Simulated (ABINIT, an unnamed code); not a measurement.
**How the form of the self-energy moves the gap of CaF2 (Fluorite)**

Aim: compare treatments of exchange, screening and correlation for the gap of CaF2 (Fluorite).

Calculated with ABINIT 10.8.3; PBE and many-body steps on it, plane waves.

## 1. Set-up

It takes space group Fm-3m (No. 225, cubic). The conventional cell has a = 5.462 Å, b = 5.462 Å, c = 5.462 Å, α = 90.00°, β = 90.00°, γ = 90.00°. Nearest to Ca lie 8 F at 2.37 Å. Nearest to F lie 4 Ca at 2.37 Å. Farther neighbours and most contacts between anions are not listed.

Coordinates:

```cif
data_structure
_symmetry_space_group_name_H-M 'Fm-3m'
_symmetry_Int_Tables_number 225
_cell_length_a 5.4620
_cell_length_b 5.4620
_cell_length_c 5.4620
_cell_angle_alpha 90.000
_cell_angle_beta 90.000
_cell_angle_gamma 90.000
_cell_volume 162.95
loop_
_atom_site_label
_atom_site_type_symbol
_atom_site_symmetry_multiplicity
_atom_site_Wyckoff_symbol
_atom_site_fract_x
_atom_site_fract_y
_atom_site_fract_z
_atom_site_occupancy
Ca1 Ca 4 a 0.00000 0.00000 0.00000 1
F1 F 8 c 0.25000 0.75000 0.75000 1
```

The cell and positions come from the Crystallography Open Database and are kept as given unless a step says otherwise.

## 2. Empty states on the mesh, 6×6×6 mesh, 385 bands

This step: ABINIT 10.8.3; DFT, PBE, plane waves, norm-conserving pseudopotentials.

The sums over transitions need many empty states on a uniform mesh; this step solves for them.

run.abi

```
acell 3*1.0 Angstrom
rprim 
  -0.000000000000 2.731000000000 2.731000000000
  2.731000000000 0.000000000000 2.731000000000
  2.731000000000 2.731000000000 -0.000000000000
ntypat 2
znucl 20 9
natom 3
typat 1 2 2
xred 
  0.000000000000 0.000000000000 0.000000000000
  0.250000000000 0.250000000000 0.250000000000
  0.750000000000 0.750000000000 0.750000000000
pp_dirpath "pseudos"
pseudos "Ca.upf, F.upf"
ecut 36
ngkpt 6 6 6
nshiftk 1
shiftk 0 0 0
kptopt 1
chksymbreak 0
irdden 1
istwfk *1
nband 385
prtvol 0
optdriver 6
gwr_task "HDIAGO"
paral_kgb 0
occopt 1
indata_prefix "in"
outdata_prefix "out"
tmpdata_prefix "tmp"
```

Command:

```
> OMP_NUM_THREADS=1 mpirun -n 4 abinit run.abi > log
```

Log:

```text
.Version 10.8.3 of ABINIT. v10.8.2 released Aug 2026.

 Symmetries : space group Fm -3 m (#225); Bravais cF (face-center cubic)
[... echo of the input left out ...]
== DATASET  1 ==================================================================
-   mpi_nproc: 4, omp_nthreads: 1 (-1 if OMP is not activated)

--- !DatasetInfo
iteration_state: {dtset: 1, }
dimensions: {natom: 3, nkpt: 16, mband: 385, nsppol: 1, nspinor: 1, nspden: 1, mpw: 2874, }
cutoff_energies: {ecut:  36.0, pawecutdg:  -1.0, }
[...]
Indirect band gap semiconductor
 Fundamental gap:     7.332 (eV)
   VBM:     1.210 (eV) at k: [ 5.0000E-01,  5.0000E-01,  0.0000E+00]
   CBM:     8.542 (eV) at k: [ 0.0000E+00,  0.0000E+00,  0.0000E+00]
 Direct gap:         7.585 (eV) at k: [ 0.0000E+00,  0.0000E+00,  0.0000E+00]

== END DATASET(S) ==============================================================
================================================================================

 -outvars: echo values of variables after computation  --------
           etotal      0.0000000000E+00
            nband         385
             nkpt          16
          spgroup         225
 [... the other variables as echoed above ...]

 Calculation completed.
```

Wall time 66 s (4 MPI ranks of Intel Xeon 6975P-C (Granite Rapids), shared host); peak memory 2 GiB.

This step gave:

- gap: 7.332 eV
- k of the valence top: 0.5, 0.5, 0
- k of the conduction bottom: 0, 0, 0
- least direct gap: 7.585 eV
- k points computed: 16
- lowest point of the top converged band, above the valence top: 240.7299 eV

On this mesh the gap is 7.332 eV.

The density comes from a self-consistent run that is not shown.

## 3. Screening, 6×6×6 mesh, 161 bands, screening to 212.2 eV

The RPA dielectric matrix is built and inverted for each q.

This step: RPA screening on PBE, plane waves, norm-conserving pseudopotentials.

Edit run.abi of step 2 so:

```diff
@@ -21,10 +21,11 @@
 chksymbreak 0
-irdden 1
 istwfk *1
-nband 385
-prtvol 0
-optdriver 6
-gwr_task "HDIAGO"
-paral_kgb 0
 occopt 1
+irdwfk 1
+optdriver 3
+nband 161
+ecuteps 7.8
+inclvkb 2
+awtr 1
+symchi 1
 indata_prefix "in"
```

Log:

```text
.Version 10.8.3 of ABINIT. v10.8.2 released Aug 2026.

 Symmetries : space group Fm -3 m (#225); Bravais cF (face-center cubic)
[... echo of the input left out ...]
== DATASET  1 ==================================================================
-   mpi_nproc: 4, omp_nthreads: 1 (-1 if OMP is not activated)

--- !DatasetInfo
iteration_state: {dtset: 1, }
dimensions: {natom: 3, nkpt: 16, mband: 161, nsppol: 1, nspinor: 1, nspden: 1, mpw: 2874, }
cutoff_energies: {ecut:  36.0, pawecutdg:  -1.0, }
electrons: {nelect:   2.40000000E+01, charge:   0.00000000E+00, occopt:   1.00000000E+00, tsmear:   1.00000000E-02, }

 SCREENING: Calculation of the susceptibility and dielectric matrices

 Based on a program developped by R.W. Godby, V. Olevano, G. Onida, and L. Reining.
 Incorporated in ABINIT by V. Olevano, G.-M. Rignanese, and M. Torrent.
.Using double precision arithmetic ; gwpc =  8

[... cell and pseudopotentials left out ...]
--------------------------------------------------------------------------------

 ==== K-mesh for the wavefunctions ====
 Number of points in the irreducible wedge :    16
[... list of points left out ...]
 Together with 48 symmetry operations and time-reversal symmetry
 yields   216 points in the full Brillouin Zone.

 ==== Q-mesh for the screening function ====
 Number of points in the irreducible wedge :    16
[... list of points left out ...]
 Together with 48 symmetry operations and time-reversal symmetry
 yields   216 points in the full Brillouin Zone.

 setmesh: FFT mesh size selected  =    30x   30x   30
          total number of points  =        27000

 vcoul_init : cutoff-mode = AUXILIARY_FUNCTION
 q-points for optical limit:   1
     1)      0.000010    0.000020    0.000030

- screening: taking advantage of time-reversal symmetry
- Maximum band index for partially occupied states nbvw = 12
- Remaining bands to be divided among processors   nbcw = 149
- Number of bands treated by each node ~37

 Number of electrons calculated from density =   24.0000; Expected =   24.0000
 average of density, n =  0.087301
 r_s =    1.3984
 omega_plasma =   28.5013 [eV]

 calculating chi0 at frequencies [eV] :
  1    0.000000E+00    0.000000E+00
  2    0.000000E+00    2.850135E+01

--------------------------------------------------------------------------------
  q-point number  1        q = ( 0.000000, 0.000000, 0.000000) [r.l.u.]
--------------------------------------------------------------------------------
[... chi0 elements left out ...]
 For q-point:  0.000010 0.000020 0.000030
  dielectric constant =   2.1787
  dielectric constant without local fields =   2.3653

  Average fulfillment of the sum rule on Im[epsilon] for q-point    1 :     73.10  [%]
[... wings left out ...]
  q-point number  2        q = ( 0.166667, 0.000000, 0.000000) [r.l.u.]
--------------------------------------------------------------------------------
[... chi0 elements left out ...]
  Average fulfillment of the sum rule on Im[epsilon] for q-point    2 :     82.83  [%]

 [... 14 further q-points ...]
```

It took 5.5 min on 4 MPI ranks; peak memory 2 GiB.

Numbers from this step:

| Quantity | Value |
| --- | --- |
| ε∞ with local fields, on this mesh, along the program's q direction | 2.179 |
| the same without local fields | 2.365 |
| plasma frequency | 28.50 eV |
| plane waves in the screening matrix | 283 |

Local fields lower ε∞ by 8 %.

## 4. G0W0, Godby-Needs plasmon pole

The self-energy is evaluated for the states that the input lists, and the levels follow from it, in one-shot runs by the linearised quasiparticle equation.

This step: G0W0 on PBE, plane waves, norm-conserving pseudopotentials.

Edit run.abi of step 3 so:

```diff
@@ -24,8 +24,17 @@
 irdwfk 1
-optdriver 3
+optdriver 4
 nband 161
+gwcalctyp 0
+ecutsigx 36
+symsigma 1
+nkptgw 2
+kptgw 
+  0.5000000000 0.5000000000 0.0000000000
+  0.0000000000 0.0000000000 0.0000000000
+bdgw 
+  10 14
+  10 15
 ecuteps 7.8
-inclvkb 2
-awtr 1
-symchi 1
+irdscr 1
+ppmodel 1
 indata_prefix "in"
```

Log:

```text
.Version 10.8.3 of ABINIT. v10.8.2 released Aug 2026.

 Symmetries : space group Fm -3 m (#225); Bravais cF (face-center cubic)
[... echo of the input left out ...]
== DATASET  1 ==================================================================
-   mpi_nproc: 4, omp_nthreads: 1 (-1 if OMP is not activated)

--- !DatasetInfo
iteration_state: {dtset: 1, }
dimensions: {natom: 3, nkpt: 16, mband: 161, nsppol: 1, nspinor: 1, nspden: 1, mpw: 2874, }
cutoff_energies: {ecut:  36.0, pawecutdg:  -1.0, }
electrons: {nelect:   2.40000000E+01, charge:   0.00000000E+00, occopt:   1.00000000E+00, tsmear:   1.00000000E-02, }

 SIGMA: Calculation of the GW corrections

 Based on a program developped by R.W. Godby, V. Olevano, G. Onida, and L. Reining.
 Incorporated in ABINIT by V. Olevano, G.-M. Rignanese, and M. Torrent.
.Using double precision arithmetic ; gwpc =  8

[... cell and pseudopotentials left out ...]
--------------------------------------------------------------------------------

 ==== K-mesh for the wavefunctions ====
 Number of points in the irreducible wedge :    16
[... list of points left out ...]
 Together with 48 symmetry operations and time-reversal symmetry
 yields   216 points in the full Brillouin Zone.

 ==== Q-mesh for screening function ====
 Number of points in the irreducible wedge :    16
[... list of points left out ...]
 Together with 48 symmetry operations and time-reversal symmetry
 yields   216 points in the full Brillouin Zone.

 vcoul_init : cutoff-mode = AUXILIARY_FUNCTION
 q-points for optical limit:   1
     1)      0.000010    0.000020    0.000030
 setmesh: FFT mesh size selected  =    40x   40x   40
          total number of points  =        64000

 Number of electrons calculated from density =   24.0000; Expected =   24.0000
 average of density, n =  0.087301
 r_s =    1.3984
 omega_plasma =   28.5013 [eV]

 === KS Band Gaps ===
  >>>> For spin  1
   Minimum direct gap =   7.5850 [eV], located at k-point      :   0.0000  0.0000  0.0000
   Fundamental gap    =   7.3322 [eV], Top of valence bands at :   0.5000  0.5000  0.0000
                                       Bottom of conduction at :   0.0000  0.0000  0.0000
 SIGMA fundamental parameters:
 PLASMON POLE MODEL  1
 number of plane-waves for SigmaX                 2741
 number of plane-waves for SigmaC and W            283
 number of plane-waves for wavefunctions          2741
 number of bands                                   161
 number of independent spin polarizations            1
 number of spinorial components                      1
 number of k-points in IBZ                          16
 number of q-points in IBZ                          16
 number of symmetry operations                      48
 number of k-points in BZ                          216
 number of q-points in BZ                          216
 number of frequencies for dSigma/dE                 9
 frequency step for dSigma/dE [eV]                0.25
 number of omega for Sigma on real axis              0
 max omega for Sigma on real axis  [eV]           0.00
 zcut for avoiding poles [eV]                     0.10

 EPSILON^-1 parameters (SCR file):
 dimension of the eps^-1 matrix on file            283
 dimension of the eps^-1 matrix used               283
 number of plane-waves for wavefunctions          2741
 number of bands                                   161
 number of q-points in IBZ                          16
 number of frequencies                               2
 number of real frequencies                          1
 number of imag frequencies                          1

 matrix elements of self-energy operator (all in [eV])

 Perturbative Calculation

--- !SelfEnergy_ee
iteration_state: {dtset: 1, }
kpoint     : [   0.500,    0.500,    0.000, ]
spin       : 1
KS_gap     :    8.145
QP_gap     :   12.500
Delta_QP_KS:    4.355
data: !SigmaeeData |
     Band     E0 <VxcDFT>   SigX SigC(E0)      Z dSigC/dE  Sig(E)    E-E0       E
       10   0.851 -22.573 -30.137   4.902   0.814  -0.229 -24.739  -2.166  -1.315
       11   0.851 -22.573 -30.137   4.902   0.814  -0.229 -24.739  -2.166  -1.315
       12   1.210 -23.182 -30.767   4.986   0.813  -0.230 -25.296  -2.113  -0.904
       13   9.354 -13.312  -7.386  -3.368   0.876  -0.141 -11.070   2.242  11.596
       14  10.751 -15.901  -8.408  -3.998   0.872  -0.147 -12.853   3.048  13.799

--- !SelfEnergy_ee
iteration_state: {dtset: 1, }
kpoint     : [   0.000,    0.000,    0.000, ]
spin       : 1
KS_gap     :    7.585
QP_gap     :   10.662
Delta_QP_KS:    3.077
data: !SigmaeeData |
     Band     E0 <VxcDFT>   SigX SigC(E0)      Z dSigC/dE  Sig(E)    E-E0       E
       10   0.957 -22.744 -30.353   4.929   0.814  -0.229 -24.925  -2.181  -1.224
       11   0.957 -22.744 -30.353   4.929   0.814  -0.229 -24.925  -2.181  -1.224
       12   0.957 -22.744 -30.353   4.929   0.814  -0.229 -24.925  -2.181  -1.224
       13   8.542  -9.286  -5.120  -3.159   0.890  -0.124  -8.390   0.896   9.437
       14  10.399 -14.763  -7.265  -4.049   0.874  -0.144 -11.748   3.015  13.415
       15  10.399 -14.763  -7.265  -4.049   0.874  -0.144 -11.748   3.015  13.415

== END DATASET(S) ==============================================================
================================================================================

 -outvars: echo values of variables after computation  --------
           etotal      0.0000000000E+00
            nband         161
             nkpt          16
          spgroup         225
 [... the other variables as echoed above ...]

 Calculation completed.
```

Wall time 34 s (4 MPI ranks); peak memory 2 GiB; 2.2 min of CPU time.

This step gave:

| Property | Result |
| --- | --- |
| G0W0 gap on the points computed | 10.34 eV |
| starting gap on the mesh | 7.332 eV |
| k of the valence top | 0.5, 0.5, 0 |
| k of the conduction bottom | 0, 0, 0 |
| Z at the valence top | 0.813 |
| Z at the conduction bottom | 0.89 |
| least direct G0W0 gap on the computed points | 10.66 eV |

The gap on the mesh goes from 7.33 eV to 10.34 eV, a correction of +3.01 eV.

## 5. G0W0, Hybertsen-Louie plasmon pole

Edit run.abi of step 4 so:

```diff
@@ -38,3 +38,3 @@
 irdscr 1
-ppmodel 1
+ppmodel 2
 indata_prefix "in"
```

Log:

```text
.Version 10.8.3 of ABINIT. v10.8.2 released Aug 2026.

 Symmetries : space group Fm -3 m (#225); Bravais cF (face-center cubic)
[... echo of the input left out ...]
== DATASET  1 ==================================================================
-   mpi_nproc: 4, omp_nthreads: 1 (-1 if OMP is not activated)

--- !DatasetInfo
iteration_state: {dtset: 1, }
dimensions: {natom: 3, nkpt: 16, mband: 161, nsppol: 1, nspinor: 1, nspden: 1, mpw: 2874, }
cutoff_energies: {ecut:  36.0, pawecutdg:  -1.0, }
electrons: {nelect:   2.40000000E+01, charge:   0.00000000E+00, occopt:   1.00000000E+00, tsmear:   1.00000000E-02, }

 SIGMA: Calculation of the GW corrections

 Based on a program developped by R.W. Godby, V. Olevano, G. Onida, and L. Reining.
 Incorporated in ABINIT by V. Olevano, G.-M. Rignanese, and M. Torrent.
.Using double precision arithmetic ; gwpc =  8

[... cell and pseudopotentials left out ...]
--------------------------------------------------------------------------------

 ==== K-mesh for the wavefunctions ====
 Number of points in the irreducible wedge :    16
[... list of points left out ...]
 Together with 48 symmetry operations and time-reversal symmetry
 yields   216 points in the full Brillouin Zone.

 ==== Q-mesh for screening function ====
 Number of points in the irreducible wedge :    16
[... list of points left out ...]
 Together with 48 symmetry operations and time-reversal symmetry
 yields   216 points in the full Brillouin Zone.

 vcoul_init : cutoff-mode = AUXILIARY_FUNCTION
 q-points for optical limit:   1
     1)      0.000010    0.000020    0.000030
 setmesh: FFT mesh size selected  =    40x   40x   40
          total number of points  =        64000

 Number of electrons calculated from density =   24.0000; Expected =   24.0000
[...]
number of omega for Sigma on real axis              0
 max omega for Sigma on real axis  [eV]           0.00
 zcut for avoiding poles [eV]                     0.10

 EPSILON^-1 parameters (SCR file):
 dimension of the eps^-1 matrix on file            283
 dimension of the eps^-1 matrix used               283
 number of plane-waves for wavefunctions          2741
 number of bands                                   161
 number of q-points in IBZ                          16
 number of frequencies                               2
 number of real frequencies                          1
 number of imag frequencies                          1

 matrix elements of self-energy operator (all in [eV])

 Perturbative Calculation

--- !SelfEnergy_ee
iteration_state: {dtset: 1, }
kpoint     : [   0.500,    0.500,    0.000, ]
spin       : 1
KS_gap     :    8.145
QP_gap     :   13.171
Delta_QP_KS:    5.026
data: !SigmaeeData |
     Band     E0 <VxcDFT>   SigX SigC(E0)      Z dSigC/dE  Sig(E)    E-E0       E
       10   0.851 -22.573 -30.137   4.127   0.877  -0.141 -25.586  -3.014  -2.162
       11   0.851 -22.573 -30.137   4.127   0.877  -0.141 -25.586  -3.014  -2.162
       12   1.210 -23.182 -30.767   4.210   0.876  -0.141 -26.139  -2.957  -1.748
[...]
--- !SelfEnergy_ee
iteration_state: {dtset: 1, }
kpoint     : [   0.000,    0.000,    0.000, ]
spin       : 1
KS_gap     :    7.585
QP_gap     :   11.295
Delta_QP_KS:    3.710
data: !SigmaeeData |
     Band     E0 <VxcDFT>   SigX SigC(E0)      Z dSigC/dE  Sig(E)    E-E0       E
[...]
14  10.399 -14.763  -7.265  -4.341   0.903  -0.107 -11.913   2.850  13.250
       15  10.399 -14.763  -7.265  -4.341   0.903  -0.107 -11.913   2.850  13.250

== END DATASET(S) ==============================================================
================================================================================

 -outvars: echo values of variables after computation  --------
           etotal      0.0000000000E+00
            nband         161
             nkpt          16
          spgroup         225
 [... the other variables as echoed above ...]

 Calculation completed.
```

It took 35 s on 4 MPI ranks; peak memory 1.9 GiB.

Numbers from this step:

| Property | Result |
| --- | --- |
| G0W0 gap on the points computed | 10.98 eV |
| starting gap on the mesh | 7.332 eV |
| k of the valence top | 0.5, 0.5, 0 |
| k of the conduction bottom | 0, 0, 0 |
| Z at the valence top | 0.876 |
| Z at the conduction bottom | 0.918 |
| least direct G0W0 gap on the computed points | 11.29 eV |

Against G0W0 in ABINIT (6×6×6 mesh, 161 bands, screening to 212.2 eV, Godby-Needs plasmon pole), the gap moves by +0.636 eV.

## 6. G0W0, Engel-Farid plasmon pole

Edit run.abi of step 5 so:

```diff
@@ -38,3 +38,3 @@
 irdscr 1
-ppmodel 2
+ppmodel 4
 indata_prefix "in"
```

Log:

```text
.Version 10.8.3 of ABINIT. v10.8.2 released Aug 2026.

 Symmetries : space group Fm -3 m (#225); Bravais cF (face-center cubic)
[... echo of the input left out ...]
== DATASET  1 ==================================================================
-   mpi_nproc: 4, omp_nthreads: 1 (-1 if OMP is not activated)

--- !DatasetInfo
iteration_state: {dtset: 1, }
dimensions: {natom: 3, nkpt: 16, mband: 161, nsppol: 1, nspinor: 1, nspden: 1, mpw: 2874, }
cutoff_energies: {ecut:  36.0, pawecutdg:  -1.0, }
[...]
Band     E0 <VxcDFT>   SigX SigC(E0)      Z dSigC/dE  Sig(E)    E-E0       E
[...]
14  10.399 -14.763  -7.265  -4.156   0.879  -0.138 -11.825   2.938  13.337
       15  10.399 -14.763  -7.265  -4.156   0.879  -0.138 -11.825   2.938  13.337

== END DATASET(S) ==============================================================
================================================================================

 -outvars: echo values of variables after computation  --------
           etotal      0.0000000000E+00
            nband         161
             nkpt          16
          spgroup         225
 [... the other variables as echoed above ...]

 Calculation completed.
```

The job ended after 19 s (4 MPI ranks; peak memory 1.9 GiB; 74 s of CPU time).

This step gave:

```
G0W0 gap on the points computed              : 10.46 eV
starting gap on the mesh                     : 7.332 eV
k of the valence top                         : 0.5, 0.5, 0
k of the conduction bottom                   : 0, 0, 0
least direct G0W0 gap on the computed points : 10.79 eV
```

Against G0W0 in ABINIT (6×6×6 mesh, 161 bands, screening to 212.2 eV, Godby-Needs plasmon pole), the gap moves by +0.124 eV.

(Continued in part 2 of 2.)

[Paths, hosts, dates, memory and timing lines, banners, echoed tables and standing remarks are left out of the program output.]

[Logs are printed without paths, hosts, clocks, repeated set-up lines and the standing remarks that a program may print on its own settings, such as how far it seeks lower states.]

[Runs of the session that timed out or met a known fault of the program may be left out.]

[Hosts, paths, dates, database ids (printed as entryN), source tags and the programs' standing remarks are cut or masked in the printed files.]

[G0W0 gaps are taken among the corrected bands and points alone; a level outside them can change the order at an edge.]

[Where the unnamed code stands beside ABINIT at settings called matched, ABINIT's density can come from a denser mesh and the files from another edition; pairs whose starting gaps differed by over 0.03 eV were left out, so agreement reads better than it is.]
